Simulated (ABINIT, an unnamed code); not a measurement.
# Lithium (Im-3m): phonons and their coupling to the electrons, part 2 of 6

Wanted: the coupling constant λ of Lithium (Im-3m) at ambient pressure.

ABINIT 10.8.3; DFT PBE, scalar-relativistic, plane waves, PseudoDojo norm-conserving pseudopotentials.

So far. Step 3 (Relaxation): The volume changes by -5.9 % in this run and stands -5.9 % from the first cell. Step 4 (Ground state): The cell stands at -0.30 GPa: the relaxation ran with a smoothed and higher cutoff, and the difference is a stress of the finite basis. The relaxed cell has a = 3.439 Å (conventional setting).

### 5. Linear response at Γ

At q = 0 one unit cell holds all displacements. The response is solved for single atoms along the cell's directions, and symmetry skips those that follow from others. The crystal is treated as a metal, which screens a static field, so no field response is asked.

dfpt_gamma.abi

```

# common to the responses
getwfk_filepath "gso_WFK"
kptopt 2
nqpt 1
qpt 0.0 0.0 0.0
asr 0
chneut 0

# displacements
rfphon 1
rfatpol 1 1
rfdir 1 1 1
tolvrs 1.0d-10
prtwf 0
prtpot 1

# basis, mesh and filling
ecut 33.0
ngkpt 12 12 12
nshiftk 1
shiftk 0.0 0.0 0.0
istwfk *1
occopt 7
tsmear 0.01
nband 6
nstep 100
diemac 1000000.0
prtebands 0
prtgsr 0

# cell and atoms
acell 5.62866892 5.62866892 5.62866892
rprim 
    -0.5773502692 0.5773502692 0.5773502692
    0.5773502692 -0.5773502692 0.5773502692
    0.5773502692 0.5773502692 -0.5773502692
ntypat 1
znucl 3
natom 1
typat 1
xred 
    0.0 0.0 0.0
pp_dirpath "./pseudo"
pseudos "Li.upf"
```

Run with:

```sh
OMP_NUM_THREADS=1 mpirun -n 8 abinit dfpt_gamma.abi > dfpt_gamma.log
```

Numbers of over 12 decimals in the logs are rounded to 6 here.

dfpt_gamma.abo, the main output file:

```text
[banners, grids, parts of the stress and lines that vanish by symmetry left out]
- input  file    -> dfpt_gamma.abi
- output file    -> dfpt_gamma.abo
- root for input  files -> dfpt_gammai
- root for output files -> dfpt_gammao

 Symmetries : space group Im -3 m (#229); Bravais cI (body-center cubic)
================================================================================
 Values of the parameters that define the memory need of the present run (RF).
     intxc =       0      iscf =       7    lmnmax =       4     lnmax =       4
     mgfft =      30  mpssoang =       2    mqgrid =    3001     natom =       1
  nloc_mem =       1    nspden =       1   nspinor =       1    nsppol =       1
      nsym =      48    n1xccc =       0    ntypat =       1    occopt =       7
   xclevel =       2
-    mband =           6        mffmem =           1         mkmem =         109
-   mkqmem =         109        mk1mem =         109           mpw =        1264
      nfft =       27000          nkpt =         868
- my_mband =           6
================================================================================
================================================================================

--------------------------------------------------------------------------------
------------- Echo of variables that govern the present computation ------------
--------------------------------------------------------------------------------
-
- outvars: echo of selected default values
-   iomode0 =  0 , fftalg0 =312 , wfoptalg0 =  0
-
- outvars: echo of global parameters not present in the input file
-  max_nthreads =    1
-
 -outvars: echo values of preprocessed input variables --------
            acell      5.6286689200E+00  5.6286689200E+00  5.6286689200E+00 Bohr
              amu      6.94100000E+00
              asr           0
           chneut           0
             ecut      3.30000000E+01 Hartree
-          fftalg         312
           istwfk        1    0    0    0    0    0    1    0    0    0
                         0    0    0    0    0    0    0    0    0    0
                         0    0    0    0    0    0    0    0    0    0
                         0    0    0    0    0    0    0    0    0    0
                         0    0    0    0    0    0    0    0    0    0
                       outvar_i_n : Printing only first  50 k-points.
              ixc     -101130
              kpt      0.00000000E+00  0.00000000E+00  0.00000000E+00
                       8.33333333E-02  0.00000000E+00  0.00000000E+00
                       1.66666667E-01  0.00000000E+00  0.00000000E+00
                       2.50000000E-01  0.00000000E+00  0.00000000E+00
                       [...]
                       outvar_i_n : Printing only first  50 k-points.
           kptopt           2
         kptrlatt       12    0    0      0   12    0      0    0   12
          kptrlen      6.75440270E+01
P           mkmem         109
P          mkqmem         109
P          mk1mem         109
            natom           1
            nband           6
           nbdbuf           2
            ngfft          30      30      30
             nkpt         868
             nqpt           1
            nstep         100
             nsym          48
           ntypat           1
              occ      2.000000  1.000000  0.000000  0.000000  0.000000  0.000000
                       2.000000  1.000000  0.000000  0.000000  0.000000  0.000000
                       2.000000  1.000000  0.000000  0.000000  0.000000  0.000000
                       2.000000  1.000000  0.000000  0.000000  0.000000  0.000000
                       [...]
                       prtocc : prtvol=0, do not print more k-points.
           occopt           7
        optdriver           1
        prtebands           0
           prtgsr           0
           prtpot           1
            prtwf           0
           rfphon           1
            rprim     -5.7735026920E-01  5.7735026920E-01  5.7735026920E-01
                       5.7735026920E-01 -5.7735026920E-01  5.7735026920E-01
                       5.7735026920E-01  5.7735026920E-01 -5.7735026920E-01
          spgroup         229
           symrel      1  0  0   0  1  0   0  0  1      -1  0  0   0 -1  0   0  0 -1
                      -1 -1 -1   0  0  1   0  1  0       1  1  1   0  0 -1   0 -1  0
                       0  1  0   1  0  0  -1 -1 -1       0 -1  0  -1  0  0   1  1  1
                       0  0  1  -1 -1 -1   1  0  0       0  0 -1   1  1  1  -1  0  0
                       [...]
           tolvrs      1.00000000E-10
            typat      1
              wtk        0.00058    0.00116    0.00116    0.00116    0.00116    0.00116
                         0.00058    0.00116    0.00116    0.00116    0.00116    0.00116
                         0.00116    0.00116    0.00116    0.00116    0.00116    0.00116
                         0.00116    0.00116    0.00116    0.00116    0.00116    0.00116
                       [...]
                       outvars : Printing only first  50 k-points.
            znucl        3.00000

================================================================================

 chkinp: Checking input parameters for consistency.

================================================================================
== DATASET  1 ==================================================================
-   mpi_nproc: 8, omp_nthreads: 1 (-1 if OMP is not activated)

--- !DatasetInfo
iteration_state: {dtset: 1, }
dimensions: {natom: 1, nkpt: 868, mband: 6, nsppol: 1, nspinor: 1, nspden: 1, mpw: 1264, }
cutoff_energies: {ecut:  33.0, pawecutdg:  -1.0, }
electrons: {nelect:   3.00000000E+00, charge:   0.00000000E+00, occopt:   7.00000000E+00, tsmear:   1.00000000E-02, }
meta: {optdriver: 1, rfphon: 1, }
...

 mkfilename: getwfk from: gso_WFK

 Real(R)+Recip(G) space primitive vectors, cartesian coordinates (Bohr,Bohr^-1):
 R(1)= -3.2497135  3.2497135  3.2497135  G(1)=  0.0000000  0.1538597  0.1538597
 R(2)=  3.2497135 -3.2497135  3.2497135  G(2)=  0.1538597  0.0000000  0.1538597
 R(3)=  3.2497135  3.2497135 -3.2497135  G(3)=  0.1538597  0.1538597  0.0000000
 Unit cell volume ucvol=  1.3727619E+02 bohr^3
 Angles (23,13,12)=  1.09471221E+02  1.09471221E+02  1.09471221E+02 degrees
 setup1 : take into account q-point for computing boxcut.

 getcut: wavevector=  0.0000  0.0000  0.0000  ngfft=  30  30  30
         ecut(hartree)=     33.000   => boxcut(ratio)=   2.06107

--- Pseudopotential description ------------------------------------------------
- pspini: atom type   1  psp file is ./pseudo/Li.upf

   8.23080177E+00                                ecore*ucvol(ha*bohr**3)
--------------------------------------------------------------------------------

 ==>  initialize data related to q vector <==

 The list of irreducible perturbations for this q vector is:
    1)    idir= 1    ipert=   1

================================================================================

 The perturbation idir=   2  ipert=   1 is
 symmetric of a previously calculated perturbation.
 So, its SCF calculation is not needed.

 The perturbation idir=   3  ipert=   1 is
 symmetric of a previously calculated perturbation.
 So, its SCF calculation is not needed.

--------------------------------------------------------------------------------
 Perturbation wavevector (in red.coord.)   0.000000  0.000000  0.000000
 Perturbation : displacement of atom   1   along direction   1
 Found     6 symmetries that leave the perturbation invariant.
 symkpt : the number of k-points, thanks to the symmetries,
 is reduced to   189 .

--------------------------------------------------------------------------------

--------------------------------------------------------------------------------

 dfpt_looppert : total number of electrons, from k and k+q
  fully or partially occupied states are    3.000000E+00 and    3.000000E+00.
 Initialisation of the first-order wave-functions :
  ireadwf=   0

--- !BeginCycle
iteration_state: {dtset: 1, }
solver: {iscf: 7, nstep: 100, nline: 4, wfoptalg: 0, }
tolerances: {tolvrs: 1.00E-10, }
...

     iter   2DEtotal(Ha)        deltaE(Ha) residm    vres2
-ETOT  1  0.217004     -1.103E+03 1.335E+01 6.493E+00
 ETOT  2 -4.09010612202110E-04 -2.174E-01 4.957E-03 1.884E+01
 ETOT  3 -4.18070004798210E-04 -9.059E-06 1.663E-06 1.585E+01
 ETOT  4 -4.56824874618178E-04 -3.875E-05 1.839E-06 4.283E-01
 ETOT  5 -4.88396179207484E-04 -3.157E-05 1.640E-07 3.451E-02
 ETOT  6 -4.98473431207458E-04 -1.008E-05 8.361E-08 1.714E-03
 ETOT  7 -4.98898996738717E-04 -4.256E-07 3.360E-09 4.547E-05
 ETOT  8 -4.98911647582645E-04 -1.265E-08 1.009E-10 1.157E-06
 ETOT  9 -4.98912024340825E-04 -3.768E-10 5.245E-12 1.260E-08
 ETOT 10 -4.98912040939103E-04 -1.660E-11 6.400E-14 1.073E-10
 ETOT 11 -4.98912032981025E-04  7.958E-12 2.844E-16 4.792E-13

 At SCF step   11       vres2   =  4.79E-13 < tolvrs=  1.00E-10 =>converged.
================================================================================

 ----iterations are completed or convergence reached----

 Mean square residual over all n,k,spin=   70.581E-18; max=  28.441E-17

 Thirteen components of 2nd-order total energy (hartree) are
 1,2,3: 0th-order hamiltonian combined with 1st-order wavefunctions
     kin0=   1.04262850E+03 eigvalue=   2.99409126E+02  local=  -2.90789275E+02
 4,5,6: 1st-order hamiltonian combined with 1st and 0th-order wfs
 loc psp =  -6.28809186E+02  Hartree=   2.24363843E+02     xc=  -1.12079295E+02
 note that "loc psp" includes a xc core correction that could be resolved
 7,8,9: eventually, occupation + non-local contributions
    edocc=   6.45489556E+01     enl0=  -1.25037597E+02   enl1=  -1.57727932E+03
 1-9 gives the relaxation energy (to be shifted if some occ is /=2.0)
   erelax=  -1.10304425E+03
 10,11,12 Non-relaxation  contributions : frozen-wavefunctions and Ewald
 fr.local=   3.14404471E+02 fr.nonlo=   7.88639284E+02  Ewald=   0.00000000E+00
 13,14 Frozen wf xc core corrections (1) and (2)
 frxc 1  =   0.00000000E+00  frxc 2 =   0.00000000E+00
 Resulting in :
 2DEtotal=   -0.4989120330E-03 Ha. Also 2DEtotal=   -0.135760880322E-01 eV
    (2DErelax=   -1.1030442539E+03 Ha. 2DEnonrelax=    1.1030437550E+03 Ha)
    (  non-var. 2DEtotal :   -4.9889460388E-04 Ha)

================================================================================

 ---- first-order wavefunction calculations are completed ----

 ==> Compute Derivative Database <==

  2nd-order matrix (non-cartesian coordinates, masses not included,
   asr not included )
     j1       j2             matrix element
  dir pert dir pert     real part     imaginary part

   1    1   1    1        -0.0004988952         0.0000000000
   1    1   2    1         0.0001662984         0.0000000000
   1    1   3    1         0.0001662984         0.0000000000
   1    1   2    3         0.0000000000         0.0000000000
   1    1   3    3         0.0000000000         0.0000000000

   2    1   1    1         0.0001662984         0.0000000000
   2    1   2    1        -0.0004988952         0.0000000000
   2    1   3    1         0.0001662984         0.0000000000
   2    1   1    3         0.0000000000         0.0000000000
   2    1   3    3         0.0000000000         0.0000000000

   3    1   1    1         0.0001662984         0.0000000000
   3    1   2    1         0.0001662984         0.0000000000
   3    1   3    1        -0.0004988952         0.0000000000
   3    1   1    3         0.0000000000         0.0000000000
   3    1   2    3         0.0000000000         0.0000000000

   1    3   2    1         0.0000000000         0.0000000000
   1    3   3    1         0.0000000000         0.0000000000

   2    3   1    1         0.0000000000         0.0000000000
   2    3   3    1         0.0000000000         0.0000000000

   3    3   1    1         0.0000000000         0.0000000000
   3    3   2    1         0.0000000000         0.0000000000

  Dynamical matrix, in cartesian coordinates,
   if specified in the inputs, asr has been imposed
     j1       j2             matrix element
  dir pert dir pert     real part    imaginary part

   1    1   1    1        -0.0000157470         0.0000000000
   1    1   2    1        -0.0000000000         0.0000000000
   1    1   3    1        -0.0000000000         0.0000000000

   2    1   1    1        -0.0000000000         0.0000000000
   2    1   2    1        -0.0000157470         0.0000000000
   2    1   3    1        -0.0000000000         0.0000000000

   3    1   1    1        -0.0000000000         0.0000000000
   3    1   2    1        -0.0000000000         0.0000000000
   3    1   3    1        -0.0000157470         0.0000000000

  Phonon wavevector (reduced coordinates) :  0.00000  0.00000  0.00000
 Phonon energies in Hartree :
  -3.527832E-05 -3.527832E-05 -3.527832E-05
 Phonon frequencies in cm-1    :
- -7.742696E+00 -7.742696E+00 -7.742696E+00

== END DATASET(S) ==============================================================
================================================================================

 -outvars: echo values of variables after computation
            acell      5.6286689200E+00  5.6286689200E+00  5.6286689200E+00 Bohr
           etotal     -4.9891203298E-04
            fcart      0.0000000000E+00  0.0000000000E+00  0.0000000000E+00
           strten      0.0000000000E+00  0.0000000000E+00  0.0000000000E+00
================================================================================
```

With one atom there are acoustic modes alone, which should vanish; they come out at 7.74 cm⁻¹ in size, the error that the sum rule removes later.

### 6. Phonons on a q mesh

Linear response treats each wavevector of the 6×6×6 mesh in the unit cell; the first-order potentials are kept for the electron-phonon matrix elements.

dfpt_q.abi

```
ndtset 15

# wavevectors
qpt1 0.1666666667 0.0 0.0
qpt2 0.3333333333 0.0 0.0
qpt3 0.5 0.0 0.0
qpt4 0.1666666667 0.1666666667 0.0
qpt5 0.3333333333 0.1666666667 0.0
qpt6 0.3333333333 0.3333333333 0.0
qpt7 0.1666666667 0.1666666667 0.1666666667
qpt8 0.3333333333 0.1666666667 0.1666666667
qpt9 -0.1666666667 0.1666666667 0.1666666667
qpt10 -0.3333333333 0.3333333333 0.1666666667
qpt11 0.5 0.5 0.1666666667
qpt12 -0.3333333333 0.5 0.1666666667
qpt13 -0.3333333333 0.3333333333 0.3333333333
qpt14 0.5 0.5 0.3333333333
qpt15 0.5 0.5 0.5

# displacements
getwfk_filepath "gso_WFK"
getwfq_filepath "gso_WFK"
kptopt 3
nqpt 1
rfphon 1
rfatpol 1 1
rfdir 1 1 1
tolvrs 1.0d-10
prtwf 0
prtpot 1

# basis, mesh and filling
ecut 33.0
ngkpt 12 12 12
nshiftk 1
shiftk 0.0 0.0 0.0
istwfk *1
occopt 7
tsmear 0.01
nband 6
nstep 100
diemac 1000000.0
prtebands 0
prtgsr 0

# cell and atoms
acell 5.62866892 5.62866892 5.62866892
rprim 
    -0.5773502692 0.5773502692 0.5773502692
    0.5773502692 -0.5773502692 0.5773502692
    0.5773502692 0.5773502692 -0.5773502692
ntypat 1
znucl 3
natom 1
typat 1
xred 
    0.0 0.0 0.0
pp_dirpath "./pseudo"
pseudos "Li.upf"
```

Run with:

```sh
OMP_NUM_THREADS=1 mpirun -n 8 abinit dfpt_q.abi > dfpt_q.log
```

dfpt_q.abo, the main output file:

```text
[banners, grids, parts of the stress and lines that vanish by symmetry left out]
- input  file    -> dfpt_q.abi
- output file    -> dfpt_q.abo
- root for input  files -> dfpt_qi
[...]
DATASET    1 : space group Im -3 m (#229); Bravais cI (body-center cubic)
[...]
nfft =       27000          nkpt =        1728
[...]
DATASET    2 : space group Im -3 m (#229); Bravais cI (body-center cubic)
[...]
nfft =       27000          nkpt =        1728
[...]
DATASET    3 : space group Im -3 m (#229); Bravais cI (body-center cubic)
[...]
nfft =       27000          nkpt =        1728
[...]
DATASET    4 : space group Im -3 m (#229); Bravais cI (body-center cubic)
[...]
nfft =       27000          nkpt =        1728
[...]
DATASET   14 : space group Im -3 m (#229); Bravais cI (body-center cubic)
[...]
nfft =       27000          nkpt =        1728
[...]
DATASET   15 : space group Im -3 m (#229); Bravais cI (body-center cubic)
[...]
nfft =       27000          nkpt =        1728
[...]
== DATASET  1 ==================================================================
[...]
cutoff_energies: {ecut:  33.0, pawecutdg:  -1.0, }
[...]
Perturbation : displacement of atom   1   along direction   1
[...]
-ETOT  1   8.795986     -1.111E+03 1.339E+01 4.042E+05
 ETOT  2   1.181780     -7.614E+00 4.674E-03 4.987E+04
 ETOT  3  0.177631     -1.004E+00 3.893E-04 1.207E+03
 ETOT  4  0.152926     -2.471E-02 1.941E-05 7.353E-01
 ETOT  5  0.152912     -1.413E-05 3.909E-08 1.059E-01
[...]
At SCF step   10       vres2   =  1.38E-11 < tolvrs=  1.00E-10 =>converged.
[...]
Perturbation : displacement of atom   1   along direction   2
[...]
-ETOT  1  0.245801     -1.103E+03 1.338E+01 7.625E+00
[...]
At SCF step   11       vres2   =  3.01E-12 < tolvrs=  1.00E-10 =>converged.
[...]
Phonon wavevector (reduced coordinates) :  0.16667  0.00000  0.00000
 Phonon energies in Hartree :
[...]
Phonon frequencies in cm-1    :
-  2.366019E+01  9.497589E+01  1.518550E+02
[...]
== DATASET  2 ==================================================================
[...]
cutoff_energies: {ecut:  33.0, pawecutdg:  -1.0, }
[...]
Perturbation : displacement of atom   1   along direction   1
[...]
-ETOT  1   2.836086     -1.117E+03 1.341E+01 2.696E+04
[...]
At SCF step   10       vres2   =  8.82E-12 < tolvrs=  1.00E-10 =>converged.
[...]
Perturbation : displacement of atom   1   along direction   2
[...]
-ETOT  1  0.305222     -1.104E+03 1.339E+01 9.640E+00
[...]
At SCF step    9       vres2   =  7.57E-11 < tolvrs=  1.00E-10 =>converged.
[...]
Phonon wavevector (reduced coordinates) :  0.33333  0.00000  0.00000
 Phonon energies in Hartree :
[...]
Phonon frequencies in cm-1    :
-  4.609884E+01  1.646963E+02  2.792470E+02
[...]
== DATASET  3 ==================================================================
[...]
cutoff_energies: {ecut:  33.0, pawecutdg:  -1.0, }
[...]
-  3.00000   3.00000  171031                  znucl, zion, pspdat
[...]
Perturbation : displacement of atom   1   along direction   1
[...]
-ETOT  1   1.119970     -1.111E+03 1.342E+01 2.726E+01
[...]
ETOT  8  0.905174      2.956E-12 2.626E-12 2.667E-09
 ETOT  9  0.905174      9.322E-12 2.004E-01 7.933E-12
 At SCF step    9       vres2   =  7.93E-12 < tolvrs=  1.00E-10 =>converged.
[...]
Phonon wavevector (reduced coordinates) :  0.50000  0.50000  0.50000
 Phonon energies in Hartree :
[...]
Phonon frequencies in cm-1    :
-  3.298024E+02  3.298024E+02  3.298024E+02
[...]
fcart2     0.0000000000E+00  0.0000000000E+00  0.0000000000E+00
            fcart3     0.0000000000E+00  0.0000000000E+00  0.000000
================================================================================
```

Numbers from this step:

```
lowest mode on the q mesh (acoustic ones at the zone centre apart) : 23.66 cm⁻¹
```

Frequencies (cm⁻¹) before the sum rule at the irreducible wavevectors but Γ, which is solved apart; negative means imaginary. Frequencies by wavevector:

```csv
q (fractions),star,mode 1,mode 2,mode 3
0.1667 0 0,12,23.66,94.98,151.8
0.3333 0 0,12,46.1,164.7,279.2
0.5 0 0,6,57.02,191.1,319.8
0.1667 0.1667 0,24,89.75,175.1,242.8
0.3333 0.1667 0,48,118.8,234.1,304.1
0.3333 0.3333 0,8,143.4,288,288
0.1667 0.1667 0.1667,8,201.4,201.4,288.1
0.3333 0.1667 0.1667,12,209.7,251.6,292.9
-0.1667 0.1667 0.1667,6,145.3,145.3,154.7
-0.3333 0.3333 0.1667,24,155.9,219.4,274.4
0.5 0.5 0.1667,12,156.9,247.5,315.1
-0.3333 0.5 0.1667,24,180.1,278,301.3
-0.3333 0.3333 0.3333,6,261.7,283.6,283.6
0.5 0.5 0.3333,12,267.8,307.5,310.9
0.5 0.5 0.5,1,329.8,329.8,329.8
```

(Part 2 of 6 ends here.)

[Host names and launcher messages were left out of these logs when they were recorded.]

[Logs are printed without paths, hosts, clocks, repeated set-up lines and the standing remarks that a program may print on its own settings, such as how far it seeks lower states.]

[Hosts, paths, dates, database ids (printed as entryN), source tags and the programs' standing remarks are cut or masked in the printed files.]
